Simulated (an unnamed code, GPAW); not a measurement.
## Energy-loss spectra of NiSO (model structure) at finite momentum

What would EELS show for NiSO (model structure) at finite q? The structure is a model built here, which may or may not match a known phase. The cell is first relaxed with the unnamed code.

Main program and level: GPAW 26.7.0; DFT, PBE, plane-wave PAW (GPAW data sets), scalar-relativistic, RPA, finite momentum transfer.

## 1. The structure

The cell holds 3 atoms: 1 Ni, 1 S and 1 O. Cell: a = 3.189 Å, b = 3.189 Å, c = 28.126 Å, α = 90.0°, β = 90.0°, γ = 60.0°. The O of the upper face replaced by S in a single layer of NiO2. Vacuum lies along c. The height across the vacuum is the one that the program set for its solve, not the one typed.

## 2. Relaxation

Spectra hang on bond lengths, so the cell is first brought to its minimum.

This step: DFT, PBE, plane-wave PAW, default files, scalar-relativistic, relaxation (unnamed code).

The input, input.yaml:

```yaml
crystal:
  lattice:
    - [3.1887478267, -5.8e-09, 0.0]
    - [1.5943739184, 2.7615366213, 0.0]
    - [0.0, 0.0, 17.90212731]
  atoms:
    - { symbol: Ni, position: [0.3333333333, 0.3333333333, 0.5], spin: 1.0 }
    - { symbol: S, position: [0.0, 0.0, 0.56040977] }
    - { symbol: O, position: [0.6666666667, 0.6666666667, 0.43959023] }
  periodic: [true, true, false]
magnetization:
  spin_polarized: true
kpoints:
  mp_grid: { grid: [8, 8, 1] }
scf:
  occupations: { method: fermi_dirac, width: 0.05 }
hamiltonian:
  xc: pbe
output:
  forces: true
  stress: true
relax:
  f_tol: 0.02
  max_steps: 50
  cell: {}
```

Command:

```console
$ dft run input.yaml --threads 1 --pin off --max-ram 4096MiB --backend cpu --events-out ev --progress --plain --runs-dir out
```

Numbers of over 12 decimals in the logs are rounded to 6 here.

Output:

```text
[...]
cell:  # Å, volume = 232.5375 Å³
    - [3.089786, -5.635132637832447e-9, 0]
    - [1.544893, 2.675833, 0]
    - [0, 0, 28.125854]
  atoms:
    - { symbol: Ni, position: [0.333333, 0.333333, 0.314202] }
    - { symbol: S, position: [1.0461171538733771e-18, -2.80306246094199e-19, 0.358189] }
    - { symbol: O, position: [0.666667, 0.666667, 0.282360] }
[key lines of the parts left out:]
SCF converged after 11 iterations
Magnetization: -0.0000 μB (15.0000 up, 15.0000 down)
Free energy (F): -7307.691823 eV
Fermi energy:    -6.518950 eV
P = ½ c Tr σ = -0.0069 N/m
```

The job ended after 98 s (1 thread of Arm Neoverse V1, shared host; peak memory 0.48 GiB).

With the open boundary the program solves in a cell lengthened to 28.1 Å along the normal; volumes below are of that cell.

Step by step:

```tsv
step	energy less that of the first step (eV)	largest force component (eV/Å)	volume (Å³)
1	0.0000	2.8259	247.67
2	-0.2621	0.9995	244.76
3	-0.3225	0.2543	235.17
4	-0.3272	0.0297	233.56
5	-0.3276	0.0034	232.87
6*	-0.3238	0.0034	232.87
7	-0.3240	0.0021	232.54
8*	-0.3238	0.0021	232.54
```

Relaxation steps marked * repeat the geometry before them on a plane-wave basis chosen anew for their cell, so energy and pressure can jump there.

Forces are held to the 6 operations that the run works with; a distortion that breaks them can't arise in this run.

```tsv
cell as run	before	after	change
a (Å)	3.189	3.090	-3.1 %
b (Å)	3.189	3.090	-3.1 %
```

The atoms that moved most (Å, along periodic axes as changes of fractional coordinates times the final cell, across vacuum about the mean position):

```tsv
atom	dx	dy	dz	length
Ni1	0.000	0.000	-0.114	0.114
O3	0.000	0.000	0.072	0.072
S2	0.000	0.000	0.042	0.042
```

The relaxed structure:

```cif
data_structure
_symmetry_space_group_name_H-M 'P 1'
_symmetry_Int_Tables_number 1
_cell_length_a 3.0898
_cell_length_b 3.0898
_cell_length_c 28.1259
_cell_angle_alpha 90.000
_cell_angle_beta 90.000
_cell_angle_gamma 60.000
_cell_volume 232.54
loop_
_atom_site_label
_atom_site_type_symbol
_atom_site_fract_x
_atom_site_fract_y
_atom_site_fract_z
_atom_site_occupancy
Ni1 Ni 0.33333 0.33333 0.31420 1
S2 S 0.00000 0.00000 0.35819 1
O3 O 0.66667 0.66667 0.28236 1
```

The relaxation ends with a largest force component of 0.0021 eV/Å. No moment survives the cycle: this start ends non-magnetic.

## 3. Ground state

First the ground state: is it a metal or has it a gap?

This step: DFT, PBE, plane-wave PAW (GPAW data sets), scalar-relativistic, ground state (GPAW 26.7.0).

The cell differs from the one that the last finished run ended in (c 28.126 → 17.902 Å).

The input, gs.py:

```python
from ase import Atoms
from ase.dft.bandgap import bandgap
from gpaw import GPAW, PW, FermiDirac

atoms = Atoms(['Ni', 'S', 'O'],
              cell=[[3.089785763691, -0.000000005600, 0.000000000000],
                    [1.544892886695, 2.675832960808, 0.000000000000],
                    [0.000000000000, 0.000000000000, 17.902127310000]],
              scaled_positions=[[0.333333333333, 0.333333333333, 0.490460176200],
                                [0.000000000000, 1.000000000000, 0.559566620200],
                                [0.666666666667, 0.666666666667, 0.440433379800]],
              pbc=[True, True, False])
atoms.set_initial_magnetic_moments([1.0, 0.0, 0.0])
atoms.calc = GPAW(mode=PW(450), xc='PBE', kpts={'size': (8, 8, 1), 'gamma': True},
                  occupations=FermiDirac(0.05), maxiter=150, txt='gs.txt')
print('energy (eV)', atoms.get_potential_energy())
print('Fermi level (eV)', atoms.calc.get_fermi_level())
print('valence electrons', atoms.calc.get_number_of_electrons())
print('gap (eV)', bandgap(atoms.calc, output=None)[0])
print('direct gap (eV)', bandgap(atoms.calc, direct=True, output=None)[0])
print('moments', atoms.get_magnetic_moments().round(3).tolist())
atoms.calc.write('gs.gpw')
```

Command:

```console
$ OMP_NUM_THREADS=1 python gs.py
```

Output:

```text
__  _  _
 | _ |_)|_||  |
 |__||  | ||/\| - 26.7.0

Versions:
  Python: 3.12.14
  ASE:    3.29.0
  Numpy:  2.5.5
  Scipy:  1.18.1
  Libxc:  7.0.0

Input parameters:
  mode=PW(ecut=450.000000),
  kpts=MonkhorstPack(size=(8, 8, 1), gamma=True),
  maxiter=150,
  occupations=Occupations(name='fermi-dirac', width=0.05, fixmagmom=False),
  xc=XC(name='PBE')

Diagonalizing LCAO Hamiltonian
Converting LCAO to pw mode

[...]
|         19 |         4.461 |     0.000 |         4.461 |     0.000 |

Gap: 0.517 eV
Transition (v -> c):
  (s=1, k=2, n=13, [0.25, 0.12, 0.00]) -> (s=0, k=4, n=14, [0.38, -0.25, 0.00])
Direct/indirect transitions are different
Direct gap: 0.954 eV
Transition at: (s=1->0, k=3, n=13, [0.25, 0.25, 0.00])
vacuum-level: 3.153  # V

--- standard output ---
energy (eV) -16.552355
Fermi level (eV) -3.308344
valence electrons 28.0
gap (eV) 0.517278
direct gap (eV) 0.953603
moments [0.0, -0.0, -0.0]
[key lines of the parts left out:]
Converged in 16 steps
Free energy:     -16.552763
dipole moment: (-16.168397, -9.334828, 0.138474)  # |e|*Ang
```

Numbers from this step:

* energy: -16.55 eV
* Fermi energy: -3.308 eV
* gap on the k-mesh: 0.5173 eV
* direct gap on the mesh: 0.9536 eV
* electrons: 28

There is a gap, 0.52 eV on this mesh (points off the mesh can give less).

## 4. Bands for the response

At the fixed density, many empty bands are solved on the mesh of the response, since the spectrum sums over them.

This step: DFT, PBE, plane-wave PAW (GPAW data sets), scalar-relativistic, bands at fixed density (GPAW 26.7.0).

The input, nscf.py:

```python
from ase.dft.bandgap import bandgap
from gpaw import GPAW, FermiDirac

calc = GPAW('gs.gpw').fixed_density(kpts={'size': (24, 24, 1), 'gamma': True}, nbands=50, convergence={'bands': 44},
                                    occupations=FermiDirac(0.001), txt='nscf.txt')
print('gap (eV)', bandgap(calc, output=None)[0])
print('direct gap (eV)', bandgap(calc, direct=True, output=None)[0])
print('top band over the Fermi level (eV)', min(calc.get_eigenvalues(kpt=k)[43] for k in range(len(calc.get_ibz_k_points()))) - calc.get_fermi_level())
calc.write('full.gpw', mode='all')
```

Command:

```console
$ OMP_NUM_THREADS=1 python nscf.py
```

Output:

```text
Diagonalizing LCAO Hamiltonian
Converting LCAO to pw mode
convergence criteria:
- Maximum integral of absolute [eigenst]ate change: 4e-08 eV^2 / valence electron
maximum number of iterations: 150

SCF iterations
|iter     |      energy | eigst |  dens |  magmom |
|iter:   1||             | +3.41 |       |  +0.0000|
|iter:   2||             | +2.19 |       |  +0.0000|
|iter:   3||             | +1.48 |       |  +0.0000|
[...]
|iter:  14||             | -6.52 |       |  +0.0000|
|iter:  15||             | -7.04 |       |  +0.0000|
|iter:  16||             | -7.49c|       |  +0.0000|
SCF steps: 16
  __  _  _
 | _ |_)|_||  |
 |__||  | ||/\| - 26.7.0

Versions:
  Python: 3.12.14
  ASE:    3.29.0
  Numpy:  2.5.5
  Scipy:  1.18.1
  Libxc:  7.0.0

Input parameters:
  mode=PW(ecut=450.000000),
  convergence={'bands': 44},
  gpts=array([16, 16, 90]),
  kpts=MonkhorstPack(size=(24, 24, 1), gamma=True),
  maxiter=150,
  nbands=50,
  occupations=Occupations(name='fermi-dirac', width=0.001, fixmagmom=False),
  parallel={},
  xc=XC(name='PBE')

--- standard output ---
gap (eV) 0.397967
direct gap (eV) 0.948177
top band over the Fermi level (eV) 20.660274
```

Numbers from this step:

```
gap on the k-mesh      : 0.3980 eV
direct gap on the mesh : 0.9482 eV
```

## 5. Loss at finite momentum

At finite momentum transfer the loss function −Im 1/ε shows plasmons and single-particle transitions.

This step: DFT, PBE, plane-wave PAW (GPAW data sets), scalar-relativistic, RPA, finite momentum transfer (GPAW 26.7.0).

The input, eels.py:

```python
import numpy as np
from gpaw.response.df import DielectricFunction

df = DielectricFunction('full.gpw', frequencies={'type': 'nonlinear', 'domega0': 0.03, 'omega2': 8},
                        ecut=50,
                        eta=0.1,
                        nbands=44,
                        truncation='2D',
                        txt='df.txt')
for i, q_c in enumerate([[0.0000000000, 0.0833333333, 0.0000000000], [0.0000000000, 0.1666666667, 0.0000000000], [0.0000000000, 0.3333333333, 0.0000000000], [0.0000000000, 0.5000000000, 0.0000000000], [0.0000000000, 0.7500000000, 0.0000000000], [0.0000000000, 1.0000000000, 0.0000000000]]):
    df.get_eels_spectrum(xc='RPA', q_c=np.array(q_c), filename=f'eels_{i}.csv')
```

Command:

```console
$ OMP_NUM_THREADS=1 python eels.py
```

Output:

```text
Using integrator: PointIntegrator
NonLinearFrequencyDescriptor(from 0.000 to 90.926 eV, 532 points)
Nonperiodic BCs:  [False False  True]
Using integrator: PointIntegrator
NonLinearFrequencyDescriptor(from 0.000 to 90.926 eV, 532 points)
Nonperiodic BCs:  [False False  True]

Calculating chi0 body with:
    Ground state adapter containing:
    Number of spins: 2
    Number of kpoints: 576
    Number of irreducible kpoints: 61
    Number of completely occupied states: 14
    Number of partially occupied states: 14

    Linear response parametrization:
    q_c: [0.0, 0.0833333333, 0.0]
    Number of frequency points: 532
    Planewave cutoff: 50.0
    Number of bands: 44
    Number of planewaves: 117
    Broadening (eta): 0.1

Integrating chi0 body.

Symmetries of q_c:
    Direct symmetries (Uq -> q): 2
    Indirect symmetries (TUq -> q): 0
In total 2 allowed symmetries.

300 groups of equivalent kpoints. 47.916667% reduction.

Integral kind: spectral function
```

Numbers from this step:

* centre of weight of the strongest loss peak in the window: 6.326 eV

The loss function −Im 1/ε(q,E) has structure finer than the step of the table below, so its rows give means over 1 eV, whole bins alone (the curve runs from 0 to 20.6 eV). Peaks (eV: height): q = 0.20 Å⁻¹ 6.5: 1.01, 15.0: 0.656; q = 0.39 Å⁻¹ 6.5: 0.485, 18.7: 0.529; q = 0.78 Å⁻¹ 6.9: 0.239, 8.7: 0.190, 19.9: 0.335; q = 1.17 Å⁻¹ 7.3: 0.124, 19.7: 0.218; q = 1.76 Å⁻¹ 8.6: 0.0758, 19.4: 0.169.

The momentum lies along (0.00, 1.00, 0.00); shown as far as the bands summed reach, 21 eV; for a sheet the height is as the program scales it. Loss function −Im 1/ε(q,E) against energy loss; means over each step:

```tsv
energy loss (eV)	q = 0.20 Å⁻¹	q = 0.39 Å⁻¹	q = 0.78 Å⁻¹	q = 1.17 Å⁻¹	q = 1.76 Å⁻¹
1	0.0338	0.0138	0.00586	0.00489	0.00240
2	0.0916	0.0343	0.0164	0.0121	0.00926
3	0.171	0.0720	0.0369	0.0229	0.0143
4	0.303	0.114	0.0543	0.0276	0.0165
5	0.470	0.172	0.0652	0.0424	0.0239
6	0.743	0.315	0.104	0.0648	0.0350
7	0.604	0.378	0.200	0.0974	0.0352
8	0.333	0.277	0.154	0.101	0.0511
9	0.286	0.187	0.149	0.0995	0.0611
10	0.398	0.207	0.109	0.0755	0.0486
11	0.409	0.207	0.113	0.0752	0.0444
12	0.474	0.240	0.114	0.0811	0.0522
13	0.536	0.301	0.129	0.0850	0.0568
14	0.569	0.334	0.157	0.0966	0.0665
15	0.628	0.381	0.180	0.116	0.0792
16	0.613	0.427	0.197	0.136	0.0944
17	0.574	0.443	0.223	0.142	0.106
18	0.586	0.507	0.268	0.158	0.116
19	0.479	0.492	0.288	0.183	0.142
20	0.433	0.445	0.324	0.208	0.160
```

## 6. Outcome

```
centre of weight of the strongest loss peak in the window (loss at finite momentum, q = 0.20 per Å) : 6.33 eV
```

What this shows: At q = 0.20 Å⁻¹ the loss function has distinct maxima near 4.9 eV, 6.5 eV, 15.0 eV and 17.5 eV. Heights and fine structure depend on the k-mesh and the broadening typed. The window ends at 21 eV, and stronger loss can lie above it. Excitons are missing, and the PBE gap shifts the onset of loss.

[Machine, clock and banner lines and Python warnings are left out of the logs.]

[Logs are printed without paths, hosts, clocks, repeated set-up lines and the standing remarks that a program may print on its own settings, such as how far it seeks lower states.]

[Hosts, paths, dates, database ids (printed as entryN), source tags and the programs' standing remarks are cut or masked in the printed files.]
